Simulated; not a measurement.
# CeNiC2: which magnetic order is lowest

Wanted: the moments of CeNiC2 and the energy of each order that was tried.

Calculated with an electronic-structure code; PBE with U = 6 eV on Ce f; plane-wave spin-polarised DFT, collinear, default PAW files, self-consistent single point.

**Measured values to reproduce.**

For CeNiC2, orthorhombic CeNiC2 type (earlier literature study), “muSR and inelastic neutron scattering investigations of the noncentrosymmetric antiferromagnet CeNiC2” (2014, arxiv:1403.2859) quotes earlier work: moment (ordered moment per Ce) 0.25 μB [literature value; moment reduced, attributed to Kondo screening; the CEF model gives …].

Most raw output is cut from this account.

In doubt: a part-filled 4f shell, where there is one, can sit in one of many states (steps 2, 4), so energies may not be the lowest and differences between runs may mislead.

## Step 1: The structure

The structure is orthorhombic, space group Amm2 (No. 38). The conventional cell has a = 3.863 Å, b = 4.509 Å, c = 6.059 Å, α = 90.00°, β = 90.00°, γ = 90.00°. Ce has 8 C at 2.73 to 2.78 Å and 6 Ni at 3.04 to 3.07 Å nearest. Nearest to Ni lie 4 C at 1.95 to 2.00 Å and 6 Ce at 3.04 to 3.07 Å. Nearest to C lie 1 C at 1.38 Å and 2 Ni at 1.95 to 2.00 Å and 4 Ce at 2.73 to 2.78 Å. Farther neighbours are not listed.

## Step 2: Order 1, typed as ferro ++

The first start has every moment pointing the same way.

input.yaml reads:

```yaml
crystal:
  lattice:
    - [3.86306801, 0.0, 0.0]
    - [0.0, 2.2544835692, 3.0294332271]
    - [0.0, -2.2544835692, 3.0294332271]
  atoms:
    - { symbol: Ce, position: [0.0, 0.99335559, 0.99335559], spin: 1.0 }
    - { symbol: Ni, position: [0.5, 0.59890252, 0.59890252], spin: 1.0 }
    - { symbol: C, position: [0.5, 0.44231236, 0.13702953] }
    - { symbol: C, position: [0.5, 0.13702953, 0.44231236] }
magnetization:
  spin_polarized: true
kpoints:
  mp_grid: { grid: [12, 12, 12] }
hamiltonian:
  xc: pbe
  hubbard: { sites: [{ species: Ce, l: f, u_eff: 6.0 }] }
scf:
  occupations: { method: fermi_dirac, width: 0.05 }
checkpoint:
  write: ground.run
  compress: false
  write_wavefunctions: false
  write_every: 100000
```

Launch:

```bash
$ dft run input.yaml --threads 2 --pin off --max-ram 5120MiB --backend cpu --events-out ev --progress --plain --runs-dir out
```

Wall time 2.2 min (2 threads of Intel Xeon 6975P-C (Granite Rapids), shared host); peak memory 1.8 GiB; 4.2 min of CPU time.

Site moment by atom:

```tsv
atom	site moment (μB)
Ce1	0.973
Ni2	0.013
C3	-0.001
C4	-0.001
```

The run ends ferromagnetic, with moments up to 0.973 μB; some typed moments fell under 0.15 μB.

## Step 3: Start 2: antiferro q=(1/2,0,0) +−+−

Wavevectors q are in fractions of the reciprocal vectors of the first cell as typed.

Now an order with opposed moments, at the same cutoff and smearing.

To compare like with like, the orbital state of the lowest run so far is carried over.

The cell is doubled to 8 atoms to hold this order.

input.yaml reads:

```yaml
crystal:
  lattice:
    - [7.72613602, 0.0, 0.0]
    - [0.0, 2.2544835692, 3.0294332271]
    - [0.0, -2.2544835692, 3.0294332271]
  atoms:
    - { symbol: Ce, position: [0.0, 0.99335559, 0.99335559], spin: 1.0 }
    - { symbol: Ce, position: [0.5, 0.99335559, 0.99335559], spin: -1.0 }
    - { symbol: Ni, position: [0.25, 0.59890252, 0.59890252], spin: 1.0 }
    - { symbol: Ni, position: [0.75, 0.59890252, 0.59890252], spin: -1.0 }
    - { symbol: C, position: [0.25, 0.44231236, 0.13702953] }
    - { symbol: C, position: [0.75, 0.44231236, 0.13702953] }
    - { symbol: C, position: [0.25, 0.13702953, 0.44231236] }
    - { symbol: C, position: [0.75, 0.13702953, 0.44231236] }
magnetization:
  spin_polarized: true
kpoints:
  mp_grid: { grid: [6, 12, 12] }
hamiltonian:
  xc: pbe
  hubbard:
    occupation_matrices:
      a0_more:
        matrix:
          - [0.0056, 0.0, 0.0, -0.002, 0.0002, 0.0, 0.0]
          - [0.0, 0.1509, 0.2556, 0.0, 0.0, -0.2262, -0.0185]
          - [0.0, 0.2556, 0.471, 0.0, 0.0, -0.4191, -0.0343]
          - [-0.002, 0.0, 0.0, 0.0061, -0.0003, 0.0, 0.0]
          - [0.0002, 0.0, 0.0, -0.0003, 0.0129, 0.0, 0.0]
          - [0.0, -0.2262, -0.4191, 0.0, 0.0, 0.3845, 0.0299]
          - [0.0, -0.0185, -0.0343, 0.0, 0.0, 0.0299, 0.0107]
      a0_less:
        matrix:
          - [0.0052, 0.0, 0.0, -0.0019, 0.0, 0.0, 0.0]
          - [0.0, 0.0095, -0.0001, 0.0, 0.0, 0.0032, 0.0001]
          - [0.0, -0.0001, 0.0035, 0.0, 0.0, 0.0002, -0.0007]
          - [-0.0019, 0.0, 0.0, 0.0054, 0.0, 0.0, 0.0]
          - [0.0, 0.0, 0.0, 0.0, 0.0113, 0.0, 0.0]
          - [0.0, 0.0032, 0.0002, 0.0, 0.0, 0.0066, 0.0]
          - [0.0, 0.0001, -0.0007, 0.0, 0.0, 0.0, 0.0079]
    sites:
      - { site: 0, l: f, u_eff: 6.0, starting_ns: [{ spin: up, occupation_matrix: a0_more }, { spin: down, occupation_matrix: a0_less }] }
      - { site: 1, l: f, u_eff: 6.0, starting_ns: [{ spin: up, occupation_matrix: a0_less }, { spin: down, occupation_matrix: a0_more }] }
scf:
  occupations: { method: fermi_dirac, width: 0.05 }
  lower_state_search: "off"
checkpoint:
  write: ground.run
  compress: false
  write_wavefunctions: false
  write_every: 100000
```

Wall time 3.5 min (2 threads); peak memory 3.6 GiB.

The run was cut off at the time limit after its SCF loop had closed; no result of it is taken.

## Step 4: Run 3 (antiferro q=(0,1/2,1/2) +−−+)

A self-consistent run from these starting moments shows which magnetic state they lead to.

To compare like with like, the orbital state of the lowest run so far is carried over.

This order needs a doubled cell of 8 atoms.

input.yaml, the sections that differ from step 3:

```yaml
crystal:
  lattice:
    - [3.86306801, 0.0, 0.0]
    - [0.0, 4.5089671384, 6.0588664542]
    - [0.0, 0.0, 6.0588664542]
  atoms:
    - { symbol: Ce, position: [0.0, 0.0, 0.99335559], spin: 1.0 }
    - { symbol: Ce, position: [0.0, 0.5, 0.99335559], spin: -1.0 }
    - { symbol: Ni, position: [0.5, 0.0, 0.59890252], spin: -1.0 }
    - { symbol: Ni, position: [0.5, 0.5, 0.59890252], spin: 1.0 }
    - { symbol: C, position: [0.5, 0.152641415, 0.13702953] }
    - { symbol: C, position: [0.5, 0.652641415, 0.13702953] }
    - { symbol: C, position: [0.5, 0.847358585, 0.44231236] }
    - { symbol: C, position: [0.5, 0.347358585, 0.44231236] }
kpoints:
  mp_grid: { grid: [12, 6, 12] }
# magnetization, hamiltonian, scf, checkpoint: as in step 3
```

It took 2.3 min on 2 threads; peak memory 2.4 GiB; 4.4 min of CPU time.

Site moment by atom:

```tsv
atom	site moment (μB)
Ce1	0.962
Ce2	-0.962
Ni3	0.003
Ni4	-0.003
C5	0.000
C6	0.000
C7	0.000
C8	0.000
```

The run ends antiferromagnetic, with moments up to 0.962 μB; some typed moments fell under 0.15 μB, 0.284 meV an atom above the first run in free energy.

## Step 5: Order 4, typed as antiferro q=(0,0,1/2) +−−+

The shells start from the occupation matrices of the lowest run so far, in the hope that the orders share one orbital state.

This order needs a doubled cell of 8 atoms.

This run holds the same structure in another cell (b 7.553 → 3.776 Å, c 6.059 → 7.553 Å, α 36.7 → 73.3°).

input.yaml, the sections that differ from step 4:

```yaml
crystal:
  lattice:
    - [3.86306801, 0.0, 0.0]
    - [0.0, 2.2544835692, 3.0294332271]
    - [0.0, -4.5089671384, 6.0588664542]
  atoms:
    - { symbol: Ce, position: [0.0, 0.99335559, 0.496677795], spin: 1.0 }
    - { symbol: Ce, position: [0.0, 0.99335559, 0.996677795], spin: -1.0 }
    - { symbol: Ni, position: [0.5, 0.59890252, 0.29945126], spin: -1.0 }
    - { symbol: Ni, position: [0.5, 0.59890252, 0.79945126], spin: 1.0 }
    - { symbol: C, position: [0.5, 0.44231236, 0.068514765] }
    - { symbol: C, position: [0.5, 0.44231236, 0.568514765] }
    - { symbol: C, position: [0.5, 0.13702953, 0.22115618] }
    - { symbol: C, position: [0.5, 0.13702953, 0.72115618] }
kpoints:
  mp_grid: { grid: [12, 12, 6] }
# magnetization, hamiltonian, scf, checkpoint: as in step 4
```

Elapsed: 3.5 min, on 2 threads; peak memory 3.6 GiB.

The run was cut off at the time limit after its SCF loop had closed; no result of it is taken.

## Step 6: The states side by side

Lowest of the starts tried; no proof of the ground state; magnetic atoms are those with over 0.15 μB in the lowest state with moments; «order kept» is no where a typed moment turned over or fell under 0.15 μB. Ranking, by row:

```tsv
typed order	final state	order kept	energy over the lowest (meV an atom)	energy (meV a magnetic atom)	largest moment (μB)	net moment (μB a cell)	atoms
ferro ++	ferromagnetic	no	0	0	0.973	1.089	4
antiferro q=(0,1/2,1/2) +--+	antiferromagnetic	no	0.284	1.138	0.962	0	8
```

## Step 7: What came out

```
lowest state found                : ferromagnetic (typed ferro ++)
largest site moment in that state : 0.973 μB
net moment a cell in that state   : 1.09 μB
next state                        : antiferromagnetic, 1.14 meV a magnetic atom higher
```

What this shows: Of the runs that finished, the ferromagnetic state from the start «ferro ++» lies lowest, with moments up to 0.973 μB, 1.1 meV a magnetic atom below the next, an antiferromagnetic state. The two lowest states lie so close that the mesh, the functional or spin–orbit coupling could swap them. Not in the ranking, since the run did not finish: «antiferro q=(1/2,0,0) +−+−» and «antiferro q=(0,0,1/2) +−−+».

What this leaves open: Only free energies at a smearing of 0.05 eV are compared; with states at the Fermi level the differences shift at zero width. Only 2 distinct end states were reached, which is no proof of the ground state: further patterns and wavevectors are not in the ranking. Computed site moments are spin alone, inside a sphere; measured ones hold the orbital part as well. The cell is a computed entry of a database, at its computed volume; whether it is the phase that this substance takes at low temperature was not checked, so the results belong to this structure alone. Compounds of Ce, Sm and Yb can be of mixed valence; a U then imposes a local moment that the real crystal need not have. Open f shells have many stationary orbital fillings and no spin–orbit coupling acts here, so the state need not be the lowest and spin-only moments miss the orbital part.

Computed beside measured:

| quantity | measured | PBE with U = 6 eV on Ce f |
| --- | --- | --- |
| moment (Ce) (μB) | 0.25 | 0.97 (+289.2 %) |

Measured values from arxiv:1403.2859 (2014).

**Verdict.** The moment is off by +289.2 %. No cell relaxation is part of this session.

[Logs and program files are shortened in this print: banners, set-up blocks, solver, clock and traceback lines can be left out without a mark of their own.]

[Logs are printed without paths, hosts, clocks, repeated set-up lines and the standing remarks that a program may print on its own settings, such as how far it seeks lower states.]

[Hosts, paths, dates, database ids (printed as entryN), source tags and the programs' standing remarks are cut or masked in the printed files.]

[Where a cell is said to come from a database of computed structures, the database is the Materials Project.]
